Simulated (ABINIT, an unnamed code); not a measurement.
# NbC (Niobocarbide): from the cell to the phonon bands

Aim: the phonon dispersion of NbC (Niobocarbide), checked by a second program.

Main program and level: ABINIT 10.8.3; DFT PBEsol, scalar-relativistic, plane waves, PseudoDojo norm-conserving pseudopotentials.

### Step 1. The starting structure

It takes space group Fm-3m (No. 225, cubic). The conventional cell has a = 4.469 Å, b = 4.469 Å, c = 4.469 Å, α = 90.00°, β = 90.00°, γ = 90.00°. Nearest to Nb lie 6 C at 2.23 Å. Nearest to C lie 6 Nb at 2.23 Å. Farther neighbours are not listed.

### Step 2. A first look

A first run with smearing and empty bands tells whether the crystal has a gap, which decides between fixed occupations and smearing later on.

probe.abi reads:

```
# ground state
tolvrs 1.0d-08
prtden 1
prtwf 1

# basis, mesh and filling
ecut 37.0
ngkpt 8 8 8
nshiftk 1
shiftk 0.0 0.0 0.0
istwfk *1
occopt 7
tsmear 0.005
nband 15
nstep 100
diemac 9.0
prtebands 0
prtgsr 0

# cell and atoms
acell 3*1.0 Angstrom
rprim 
    0.0 2.23455 2.23455
    2.23455 0.0 2.23455
    2.23455 2.23455 0.0
ntypat 2
znucl 41 6
natom 2
typat 1 2
xred 
    0.0 0.0 0.0
    0.5 0.5 0.5
pp_dirpath "./pseudo"
pseudos "Nb.upf, C.upf"
```

Run with:

```
$ OMP_NUM_THREADS=1 mpirun -n 4 abinit probe.abi > probe.log
```

Numbers of over 12 decimals in the logs are rounded to 6 here.

probe.abo, the main output file:

```text
[banners, grids, parts of the stress and lines that vanish by symmetry left out]
- input  file    -> probe.abi
- output file    -> probe.abo
- root for input  files -> probei
[...]
Symmetries : space group Fm -3 m (#225); Bravais cF (face-center cubic)
[...]
mpw =        1639          nfft =       46656          nkpt =          29
[...]
== DATASET  1 ==================================================================
[...]
cutoff_energies: {ecut:  37.0, pawecutdg:  -1.0, }
[...]
ETOT  1  -67.971551730709    -6.797E+01 1.017E-01 1.757E+03
 ETOT  2  -67.573567850326     3.980E-01 1.999E-02 3.991E+03
 ETOT  3  -68.300962278128    -7.274E-01 1.164E-02 8.049E+00
 ETOT  4  -68.301921486792    -9.592E-04 5.888E-03 4.259E+00
 ETOT  5  -68.301411713060     5.098E-04 1.698E-03 5.674E+00
[...]
ETOT  9  -68.302521313303    -1.065E-07 1.886E-05 3.598E-07
 ETOT 10  -68.302521313366    -6.345E-11 1.359E-05 3.053E-09
 At SCF step   10       vres2   =  3.05E-09 < tolvrs=  1.00E-08 =>converged.
[...]
sigma(1 1)=  1.47028481E-04  sigma(3 2)=  0.00000000E+00
  sigma(2 2)=  1.47028481E-04  sigma(3 1)=  0.00000000E+00
  sigma(3 3)=  1.47028481E-04  sigma(2 1)=  0.00000000E+00
[...]
convergence: {deltae: -6.345E-11, res2:  3.053E-09, residm:  1.359E-05, diffor: null, }
etotal    :  -6.83025213E+01
[...]
sigma(1 1)=  1.47028481E-04  sigma(3 2)=  0.00000000E+00
  sigma(2 2)=  1.47028481E-04  sigma(3 1)=  0.00000000E+00
  sigma(3 3)=  1.47028481E-04  sigma(2 1)=  0.00000000E+00
[...]
- sigma(1 1)=  4.32572726E+00  sigma(3 2)=  0.00000000E+00
- sigma(2 2)=  4.32572726E+00  sigma(3 1)=  0.00000000E+00
- sigma(3 3)=  4.32572726E+00  sigma(2 1)=  0.00000000E+00
[...]
fcart     -0.0000000000E+00 -0.0000000000E+00 -0.0000000000E+00
           strten      1.4702848117E-04  1.4702848117E-04  1.4702848117E-04
================================================================================

[key lines of the parts left out:]
pressure_GPa:  -4.3257E+00
```

The job ended after 5.5 s (4 MPI ranks of AMD EPYC 9R45, shared host).

Read from the output:

| Quantity | Value |
| --- | --- |
| volume per atom | 11.16 Å³ |
| pressure | -4.326 GPa |
| gap on the k-mesh | 0 eV |

No gap opens on this mesh, so smearing is kept; the printed pressure holds the stress of the finite basis too.

### Step 3. Relaxing the cell and atoms

The harmonic expansion needs vanishing forces, and a free crystal bears no stress, so cell and atoms are brought to rest. Stress is more sensitive to the basis than forces are: the last 3 Ha under the cutoff are smoothed with ecutsm, and the cutoff is raised above that of the later runs.

relax.abi reads:

```
# relaxation
ionmov 2
optcell 2
dilatmx 1.08
ntime 40
tolmxf 1.0d-05
tolvrs 1.0d-14
prtwf 0
prtden 0
chksymtnons 0

# basis, mesh and filling
ecut 46.0
ecutsm 3.0
ngkpt 10 10 10
nshiftk 1
shiftk 0.0 0.0 0.0
istwfk *1
occopt 7
tsmear 0.01
nband 15
nstep 100
diemac 1000000.0
prtebands 0
prtgsr 0

# cell and atoms
acell 3*1.0 Angstrom
rprim 
    0.0 2.23455 2.23455
    2.23455 0.0 2.23455
    2.23455 2.23455 0.0
ntypat 2
znucl 41 6
natom 2
typat 1 2
xred 
    0.0 0.0 0.0
    0.5 0.5 0.5
pp_dirpath "./pseudo"
pseudos "Nb.upf, C.upf"
```

Run with:

```
$ OMP_NUM_THREADS=1 mpirun -n 4 abinit relax.abi > relax.log
```

relax.abo, the main output file:

```text
[banners, grids, parts of the stress and lines that vanish by symmetry left out]
- input  file    -> relax.abi
- output file    -> relax.abo
- root for input  files -> relaxi
[...]
Symmetries : space group Fm -3 m (#225); Bravais cF (face-center cubic)
[...]
mpw =        2842          nfft =       64000          nkpt =          47
[...]
== DATASET  1 ==================================================================
[...]
cutoff_energies: {ecut:  46.0, pawecutdg:  -1.0, }
[...]
ETOT  1  -67.972348128958    -6.797E+01 1.231E-01 2.405E+03
 ETOT  2  -67.685791885418     2.866E-01 6.485E-02 4.600E+03
 ETOT  3  -68.302051756661    -6.163E-01 1.252E-02 1.157E+01
 ETOT  4  -68.303015177622    -9.634E-04 6.722E-03 6.004E+00
 ETOT  5  -68.302089432357     9.257E-04 1.104E-03 1.045E+01
[...]
At SCF step   12       vres2   =  4.85E-15 < tolvrs=  1.00E-14 =>converged.
[...]
sigma(1 1)=  1.22839542E-04  sigma(3 2)=  0.00000000E+00
  sigma(2 2)=  1.22839542E-04  sigma(3 1)=  0.00000000E+00
  sigma(3 3)=  1.22839542E-04  sigma(2 1)=  0.00000000E+00
[...]
convergence: {deltae: -2.842E-14, res2:  4.854E-15, residm:  1.536E-05, diffor: null, }
etotal    :  -6.83036284E+01
[...]
ETOT  1  -68.303094357458    -6.830E+01 2.092E+01 5.696E+00
[...]
At SCF step    9       vres2   =  7.24E-17 < tolvrs=  1.00E-14 =>converged.
[...]
sigma(1 1)=  5.56213123E-06  sigma(3 2)=  0.00000000E+00
  sigma(2 2)=  5.56213123E-06  sigma(3 1)=  0.00000000E+00
  sigma(3 3)=  5.56213123E-06  sigma(2 1)=  0.00000000E+00
[...]
convergence: {deltae: -1.663E-12, res2:  7.241E-17, residm:  4.414E-06, diffor: null, }
etotal    :  -6.83037358E+01
[...]
ETOT  1  -68.303734681545    -6.830E+01 3.804E-06 1.235E-02
[...]
ETOT  7  -68.303736060666    -6.679E-13 9.443E-06 3.406E-14
 ETOT  8  -68.303736060665     1.023E-12 4.792E-06 2.026E-17
 At SCF step    8       vres2   =  2.03E-17 < tolvrs=  1.00E-14 =>converged.
[...]
sigma(1 1)= -8.29886043E-08  sigma(3 2)=  0.00000000E+00
  sigma(2 2)= -8.29886043E-08  sigma(3 1)=  0.00000000E+00
  sigma(3 3)= -8.29886043E-08  sigma(2 1)=  0.00000000E+00
[...]
convergence: {deltae:  1.023E-12, res2:  2.026E-17, residm:  4.792E-06, diffor: null, }
etotal    :  -6.83037361E+01
[...]
At Broyd/MD step   3, gradients are converged :
[...]
sigma(1 1)= -8.29886043E-08  sigma(3 2)=  0.00000000E+00
  sigma(2 2)= -8.29886043E-08  sigma(3 1)=  0.00000000E+00
  sigma(3 3)= -8.29886043E-08  sigma(2 1)=  0.00000000E+00
[...]
- sigma(1 1)= -2.44160903E-03  sigma(3 2)=  0.00000000E+00
- sigma(2 2)= -2.44160903E-03  sigma(3 1)=  0.00000000E+00
- sigma(3 3)= -2.44160903E-03  sigma(2 1)=  0.00000000E+00
[...]
fcart     -0.0000000000E+00 -0.0000000000E+00 -0.0000000000E+00
           strten     -8.2988604280E-08 -8.2988604273E-08 -8.2988604272E-08
================================================================================

[key lines of the parts left out:]
pressure_GPa:   2.4416E-03
Total energy (etotal) [Ha]= -6.83037360606650E+01
```

The job ended after 26 s (4 MPI ranks; 1.7 min of CPU time).

Relaxation path:

| step | energy less that of the first step (eV) | largest force (eV/Å) | volume (Å³) |
| --- | --- | --- | --- |
| 1 | 0.0000 | 0.0000 | 22.32 |
| 2 | -0.0029 | 0.0000 | 22.07 |
| 3 | -0.0029 | 0.0000 | 22.06 |

| conventional cell, symmetrised | before | after | change |
| --- | --- | --- | --- |
| a (Å) | 4.469 | 4.452 | -0.4 % |
| b (Å) | 4.469 | 4.452 | -0.4 % |
| c (Å) | 4.469 | 4.452 | -0.4 % |
| volume (Å³/atom) | 11.16 | 11.03 | -1.2 % |

Final coordinates:

```xyz
2
Lattice="0.0000 2.2259 2.2259 2.2259 0.0000 2.2259 2.2259 2.2259 0.0000" Properties=species:S:1:pos:R:3 pbc="T T T"
Nb    0.0000    0.0000    0.0000
C     2.2259    2.2259    2.2259
```

Read from the output:

```
volume per atom : 11.03 Å³
pressure        : 0.002442 GPa
```

The volume changes by -1.2 % in this run and stands -1.2 % from the first cell.

### Step 4. Self-consistent run for the response

First-order wavefunctions inherit every error of the ground state, hence the very tight tolvrs. Smearing stays on, as the first look found no gap above 0.3 eV.

gs.abi reads:

```
# ground state
tolvrs 1.0d-16
prtden 1
prtwf 1

# basis, mesh and filling
ecut 37.0
ngkpt 10 10 10
nshiftk 1
shiftk 0.0 0.0 0.0
istwfk *1
occopt 7
tsmear 0.01
nband 15
nstep 100
diemac 1000000.0
prtebands 0
prtgsr 0

# cell and atoms
acell 3*1.0 Angstrom
rprim 
    0.0 2.225929222 2.225929222
    2.225929222 0.0 2.225929222
    2.225929222 2.225929222 0.0
ntypat 2
znucl 41 6
natom 2
typat 1 2
xred 
    0.0 0.0 0.0
    0.5 0.5 0.5
pp_dirpath "./pseudo"
pseudos "Nb.upf, C.upf"
```

Run with:

```
$ OMP_NUM_THREADS=1 mpirun -n 4 abinit gs.abi > gs.log
```

gs.abo, the main output file:

```text
[banners, grids, parts of the stress and lines that vanish by symmetry left out]
- input  file    -> gs.abi
- output file    -> gs.abo
- root for input  files -> gsi
[...]
Symmetries : space group Fm -3 m (#225); Bravais cF (face-center cubic)
[...]
mpw =        1639          nfft =       46656          nkpt =          47
[...]
== DATASET  1 ==================================================================
[...]
cutoff_energies: {ecut:  37.0, pawecutdg:  -1.0, }
[...]
ETOT  1  -67.976683631678    -6.798E+01 1.049E-01 1.747E+03
 ETOT  2  -67.700467143713     2.762E-01 2.913E-02 3.293E+03
 ETOT  3  -68.301950936586    -6.015E-01 1.007E-02 8.138E+00
 ETOT  4  -68.302852045067    -9.011E-04 5.028E-03 4.116E+00
 ETOT  5  -68.301846309394     1.006E-03 8.752E-04 7.809E+00
[...]
ETOT 12  -68.303423506133    -1.847E-13 6.975E-05 9.877E-16
 ETOT 13  -68.303423506132     5.116E-13 7.023E-05 9.040E-18
 At SCF step   13       vres2   =  9.04E-18 < tolvrs=  1.00E-16 =>converged.
[...]
sigma(1 1)=  2.62390908E-05  sigma(3 2)=  0.00000000E+00
  sigma(2 2)=  2.62390908E-05  sigma(3 1)=  0.00000000E+00
  sigma(3 3)=  2.62390908E-05  sigma(2 1)=  0.00000000E+00
[...]
convergence: {deltae:  5.116E-13, res2:  9.040E-18, residm:  7.023E-05, diffor: null, }
etotal    :  -6.83034235E+01
[...]
sigma(1 1)=  2.62390908E-05  sigma(3 2)=  0.00000000E+00
  sigma(2 2)=  2.62390908E-05  sigma(3 1)=  0.00000000E+00
  sigma(3 3)=  2.62390908E-05  sigma(2 1)=  0.00000000E+00
[...]
- sigma(1 1)=  7.71980704E-01  sigma(3 2)=  0.00000000E+00
- sigma(2 2)=  7.71980704E-01  sigma(3 1)=  0.00000000E+00
- sigma(3 3)=  7.71980704E-01  sigma(2 1)=  0.00000000E+00
[...]
fcart     -0.0000000000E+00 -0.0000000000E+00 -0.0000000000E+00
           strten      2.6239090799E-05  2.6239090799E-05  2.6239090799E-05
================================================================================

[key lines of the parts left out:]
pressure_GPa:  -7.7198E-01
```

Wall time 8.7 s (4 MPI ranks); 34 s of CPU time.

This step gave:

* pressure: -0.7720 GPa

The cell stands at -0.77 GPa: the relaxation ran with a smoothed and higher cutoff, and the difference is a stress of the finite basis.

(Continued in part 2 of 4.)

[Host names and launcher messages were left out of these logs when they were recorded.]

[Logs are printed without paths, hosts, clocks, repeated set-up lines and the standing remarks that a program may print on its own settings, such as how far it seeks lower states.]

[Hosts, paths, dates, database ids (printed as entryN), source tags and the programs' standing remarks are cut or masked in the printed files.]
